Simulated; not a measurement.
In doubt: masses and optical values from hybrid runs of this build are listed as unsure, which bears on the screening that GW takes from such a start.

Rows from a G0W0 calculation on GeS (Pnma) (G0W0 on PBE0, plane waves, PAW; 2×4×4 mesh, 1055 empty bands, screening to 200 eV), in eV. Spin-orbit coupling is left out.

```csv
row,k,band,start,Σx,Σc at the solution,Vxc
A,Γ,c2,10.793,-7.286,-4.033,-10.891
B,Γ,v1,6.864,-17.060,0.895,-16.140
C,Γ,c1,9.248,-8.187,-3.612,-11.412
D,Γ,v2,5.907,-16.633,1.149,-15.445
```

**Question.** Work out each quasiparticle level and how far it moved.

The quasiparticle equation reads E = start + Σx + Σc(E) − Vxc.

```csv
row,E (eV),shift (eV)
A,10.365,−0.428
B,6.838,−0.026
C,8.861,−0.387
D,5.868,−0.039
```

The gap over the computed points goes from 2.38 eV to 2.02 eV.

Limits: not at the basis limit; no spin-orbit coupling; coarse k mesh.

Cost of the run (G0W0, PBE0, GeS, 8 atoms, k-mesh 2×4×4, cutoff 420 eV, 1055 empty bands, screening cutoff 200 eV, contour deformation): 4.6 min of wall time on 1 × NVIDIA H100 80GB HBM3 (shared by up to 6 runs) with 2 threads of AMD EPYC 7R13 (Zen 3), shared host.

[Paths, hosts, dates, memory and timing lines, banners, echoed tables and standing remarks are left out of the program output.]

[Logs are printed without paths, hosts, clocks, repeated set-up lines and the standing remarks that a program may print on its own settings, such as how far it seeks lower states.]

[Runs of the session that timed out or met a known fault of the program may be left out.]

[Cells called generated may have been cut or substituted from an entry of the Crystallography Open Database or the Materials Project.]

[Hosts, paths, dates, database ids (printed as entryN), source tags and the programs' standing remarks are cut or masked in the printed files.]
